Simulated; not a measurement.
# GeS2 (model structure): what the settings do to the optical spectrum, part 2 of 2

Aim: to see which settings the spectrum of GeS2 (model structure) depends on, and what each costs. The cell was made here by substitution or stacking, whether or not such a phase is known.

DFT, PBE, plane-wave PAW, default files, scalar-relativistic, independent-particle optical response without local fields.

So far. Step 4 (Scissors of 1.5 eV): The static polarisability goes from 4.51 to 3.37 Å, the least direct gap goes from 1.16 to 2.66 eV, the onset goes from 1.49 to 2.78 eV and the strongest peak goes from 5.32 to 6.82 eV, at about the same cost. Step 5 (Sum at the mesh points, 16×16×1): The static polarisability stays at 4.51 Å and the least direct gap stays at 1.16 eV, in 43 % of the base run's time.

### Step 7. Line width, 0.3 eV

Only the lines' width or shape changes, not the transitions.

Input file input.yaml:

```yaml
crystal:
  lattice:
    - [3.4460353222, 0.0, 0.0]
    - [-1.7230176611, 2.9843541313, 0.0]
    - [0.0, 0.0, 17.79]
  atoms:
    - { symbol: Ge, position: [0.0, 0.0, 0.5] }
    - { symbol: S, position: [0.6666666667, 0.3333333333, 0.5785103899] }
    - { symbol: S, position: [0.3333333333, 0.6666666667, 0.4214896101] }
kpoints:
  mp_grid: { grid: [9, 9, 1] }
scf:
  occupations: { method: fixed }
hamiltonian:
  xc: pbe
  pseudopotentials: { kind: paw }
output:
  optics:
    e_range: [0, 15]
    de: 0.05
    sigma: 0.3
    nscf_kmesh: { grid: [18, 18, 1] }
    bands: { spectra_wanted_up_to: 15 }
```

Run with:

```sh
dft run input.yaml --threads 4 --pin off --max-ram 8192MiB --backend cpu --events-out ev --progress --plain --runs-dir out
```

Numbers of over 12 decimals in the logs are rounded to 6 here.

The log of the run:

```text
[...]
Crystal: 3 atoms, lattice volume = 182.956 Å³
Basis set: ecut = 420 eV, 3551 PW (Γ)
Bands: 17, of which v1, the nominal top of the filled ones, is band 13 counted from 1 (12 counted from 0)
[...]
k-points: 12 of 81
[...]
SCF 1 converged in 10 iterations: F = -6099.708866 eV  dr2 = 1.53e-12
[...]
SCF converged after 10 iterations
Free energy (F): -6099.708866 eV
[...]
Fermi energy:    -2.289955 eV
[...]
(head of the table of spectra)
# eps_inf(xx yy zz) = 4.193263 4.193263 3.023450
# eps_inf_bands = all
# eps_inf_summed_bands(xx yy zz) = 4.181295 4.181295 3.011035
# eps_inf_completed(xx yy zz) = 4.193263 4.193263 3.023450
# k_sum = mesh_cells
# eps2_relative_error = 0.0004
# eps_inf_relative_error = 0.0038
# f_sum_n_eff(xx yy zz) = 14.380555 14.380555 14.321473 of n_electrons = 26.000000
# f_sum_n_eff_momentum_only(xx yy zz) = 17.515004 17.515004 17.450424
# n_bands = 51
# n_bands_set_by = photon_energy
# valid_up_to_ev = 20.493942
# evaluated_top_ev = 49.400000
# all_electron_strengths = true
# band_completion = completed
# lanczos_steps = 7
# wanted_up_to_ev = 15.000000
# change_inside_cells = 0.0002 (estimated)
```

Elapsed: 10 s, on 4 threads of Intel Xeon Platinum 8488C (Sapphire Rapids), shared host; peak memory 0.89 GiB.

This step gave:

| Item | Value |
| --- | --- |
| static polarisability along x | 4.521 Å |
| onset (0.5 % absorbance, or the direct gap if higher) | 1.464 eV |
| strongest absorbance peak | 5.376 eV |
| peak absorbance | 22.00 % |
| bands summed | 51 |
| spectra valid up to | 20.49 eV |
| electrons in the f-sum | 14.38 |

The absorbance of the free sheet has structure finer than the step of the table below, so its rows give means over 0.5 eV, whole bins alone (the curve runs from 0 to 15 eV). Peaks (eV: height): base run 3.90: 19.8, 5.30: 27.6, 7.00: 19.6, 9.40: 12.9; line width, 0.3 eV 3.90: 15.9, 5.40: 22.0, 9.45: 11.5.

The runs together. Absorbance of the free sheet against photon energy; means over each step:

```
photon energy (eV)  base run (%)  line width, 0.3 eV (%)
               0.5             0                  3.7e-4
               1.0        0.0274                  0.0616
               1.5         0.588                   0.574
               2.0          1.30                    1.29
               2.5          2.45                    2.67
               3.0          5.55                    5.66
               3.5          11.6                    11.6
               4.0          15.4                    15.0
               4.5          12.8                    12.9
               5.0          15.6                    16.7
               5.5          21.7                    20.9
               6.0          17.7                    17.8
               6.5          16.8                    16.8
               7.0          16.6                    15.7
               7.5          7.12                    8.34
               8.0          6.45                    6.70
               8.5          8.42                    8.20
               9.0          9.17                    9.56
               9.5          11.7                    11.1
              10.0          8.61                    8.73
              10.5          6.31                    6.39
              11.0          4.76                    4.87
              11.5          4.46                    4.57
              12.0          5.00                    4.90
              12.5          4.64                    4.72
              13.0          4.88                    4.81
              13.5          4.55                    4.51
              14.0          3.97                    3.98
              14.5          3.38                    3.40
```

The static polarisability goes from 4.51 to 4.52 Å, the least direct gap stays at 1.16 eV, the onset goes from 1.49 to 1.46 eV and the strongest peak goes from 5.32 to 5.38 eV, at about the same cost.

### Step 8. Biaxial strain, x -2.0 %, y -2.0 %

Deforming the cell changes overlaps and with them gaps and oscillator strengths.

input.yaml, the sections that differ from step 7:

```yaml
crystal:
  lattice:
    - [3.3771146157, 0.0, 0.0]
    - [-1.6885573079, 2.9246670487, 0.0]
    - [0.0, 0.0, 17.79]
  atoms:
    - { symbol: Ge, position: [0.0, 0.0, 0.5] }
    - { symbol: S, position: [0.6666666667, 0.3333333333, 0.5785103899] }
    - { symbol: S, position: [0.3333333333, 0.6666666667, 0.4214896101] }
output:
  optics:
    e_range: [0, 15]
    de: 0.05
    sigma: 0.1
    nscf_kmesh: { grid: [18, 18, 1] }
    bands: { spectra_wanted_up_to: 15 }
# kpoints, scf, hamiltonian: as in step 7
```

The log of the run:

```text
[...]
Crystal: 3 atoms, lattice volume = 175.711 Å³
Basis set: ecut = 420 eV, 3467 PW (Γ)
Bands: 17, of which v1, the nominal top of the filled ones, is band 13 counted from 1 (12 counted from 0)
[...]
k-points: 12 of 81
[...]
SCF 1 converged in 10 iterations: F = -6099.676119 eV  dr2 = 9.17e-13
[...]
SCF converged after 10 iterations
Free energy (F): -6099.676119 eV
[...]
Fermi energy:    -1.969716 eV
[...]
(head of the table of spectra)
# eps_inf(xx yy zz) = 4.128109 4.128109 3.024584
# eps_inf_bands = all
# eps_inf_summed_bands(xx yy zz) = 4.115560 4.115560 3.011553
# eps_inf_completed(xx yy zz) = 4.128109 4.128109 3.024584
# k_sum = mesh_cells
# eps2_relative_error = 0.0005
# eps_inf_relative_error = 0.0038
# f_sum_n_eff(xx yy zz) = 14.376360 14.376360 14.314190 of n_electrons = 26.000000
# f_sum_n_eff_momentum_only(xx yy zz) = 17.493198 17.493198 17.434672
# n_bands = 49
# n_bands_set_by = photon_energy
# valid_up_to_ev = 20.784631
# evaluated_top_ev = 48.650000
# all_electron_strengths = true
# band_completion = completed
# lanczos_steps = 7
# wanted_up_to_ev = 15.000000
# change_inside_cells = 0.0002 (estimated)
```

Elapsed: 10 s, on 4 threads; peak memory 0.99 GiB; 39 s of CPU time.

This step gave:

* static polarisability along x: 4.428 Å
* onset (0.5 % absorbance, or the direct gap if higher): 1.567 eV
* strongest absorbance peak: 5.412 eV
* peak absorbance: 27.78 %
* least direct gap on the mesh: 1.197 eV
* bands summed: 49
* spectra valid up to: 20.78 eV
* program's estimate of the k-sum error in Im epsilon: 0.05 %

The atoms keep their fractional positions in the strained cell; they aren't relaxed.

The absorbance of the free sheet has structure finer than the step of the table below, so its rows give means over 0.5 eV, whole bins alone (the curve runs from 0 to 15 eV). Peaks (eV: height): base run 3.90: 19.8, 5.30: 27.6, 7.00: 19.6, 9.40: 12.9; biaxial strain, x -2.0 %, y -2.0 % 4.15: 19.2, 5.40: 27.7, 7.20: 19.2, 9.35: 12.7.

The runs together. Table of absorbance of the free sheet by photon energy; means over each step:

| photon energy (eV) | base run (%) | biaxial strain, x -2.0 %, y -2.0 % (%) |
| --- | --- | --- |
| 0.5 | 0 | 0 |
| 1.0 | 0.0274 | 0.0144 |
| 1.5 | 0.588 | 0.435 |
| 2.0 | 1.30 | 1.27 |
| 2.5 | 2.45 | 1.65 |
| 3.0 | 5.55 | 4.48 |
| 3.5 | 11.6 | 10.4 |
| 4.0 | 15.4 | 16.5 |
| 4.5 | 12.8 | 13.2 |
| 5.0 | 15.6 | 14.2 |
| 5.5 | 21.7 | 22.6 |
| 6.0 | 17.7 | 18.5 |
| 6.5 | 16.8 | 18.2 |
| 7.0 | 16.6 | 17.1 |
| 7.5 | 7.12 | 10.9 |
| 8.0 | 6.45 | 7.37 |
| 8.5 | 8.42 | 10.1 |
| 9.0 | 9.17 | 9.65 |
| 9.5 | 11.7 | 11.5 |
| 10.0 | 8.61 | 9.13 |
| 10.5 | 6.31 | 6.41 |
| 11.0 | 4.76 | 5.10 |
| 11.5 | 4.46 | 4.33 |
| 12.0 | 5.00 | 5.20 |
| 12.5 | 4.64 | 4.47 |
| 13.0 | 4.88 | 4.76 |
| 13.5 | 4.55 | 4.70 |
| 14.0 | 3.97 | 4.02 |
| 14.5 | 3.38 | 3.55 |

The static polarisability goes from 4.51 to 4.43 Å, the least direct gap goes from 1.16 to 1.20 eV, the onset goes from 1.49 to 1.57 eV and the strongest peak goes from 5.32 to 5.41 eV, at about the same cost.

### Step 9. Cost and result

Missteps, static runs and runs along another axis are left out of this table.

Times are for 4 threads of Intel Xeon Platinum 8488C (Sapphire Rapids), shared host. The runs compared:

```
no.                                                run  least direct gap on the mesh (eV)  static polarisability along x (Å)   time  memory (GiB)
  1                                           spectrum                              1.156                              4.507   11 s           1.0
  2                                 scissors of 1.5 eV                              2.656                              3.365   10 s          0.96
  3  sum at the mesh points, 16×16×1 (k not converged)                              1.156                              4.513  4.6 s          0.61
  4                                 line width, 0.3 eV                              1.156                              4.521   10 s          0.89
  5                 biaxial strain, x -2.0 %, y -2.0 %                              1.197                              4.428   10 s          0.99
```

### Step 10. Summary of results

```yaml
static_polarisability_along_x: 4.51 Å
onset_0p5_absorbance_or_the_direct_gap_if_higher: 1.49 eV
strongest_absorbance_peak: 5.32 eV
peak_absorbance: 27.8 %
```

The static polarisability, missteps apart, moves most in “scissors of 1.5 eV” (-25 %) and “biaxial strain, x -2.0 %, y -2.0 %” (-2 %). It changes by under 1 % in “line width, 0.3 eV” and “sum at the mesh points, 16×16×1”. In the base run the highest peak of the absorbance is 27.8 % of normally incident light, at 5.32 eV (E ∥ x, up to 15 eV). Across the runs of step 9 the least direct gap on the mesh runs from 1.16 eV (spectrum) to 2.66 eV (scissors of 1.5 eV), while the wall time spans a factor of 2.3. Excitons and phonon-assisted transitions are missing, and so are local fields; PBE gaps are as a rule too small, which pulls the onset down and the polarisability up. In the base run ε includes the program's bounded estimate of what the bands above those summed add. In the base run the cell is 17.8 Å high, and the in-plane polarisability is (ε − 1) times that height over 4π; a run in another cell uses its own height.

[Logs are printed without paths, hosts, clocks, repeated set-up lines and the standing remarks that a program may print on its own settings, such as how far it seeks lower states.]

[Hosts, paths, dates, database ids (printed as entryN), source tags and the programs' standing remarks are cut or masked in the printed files.]
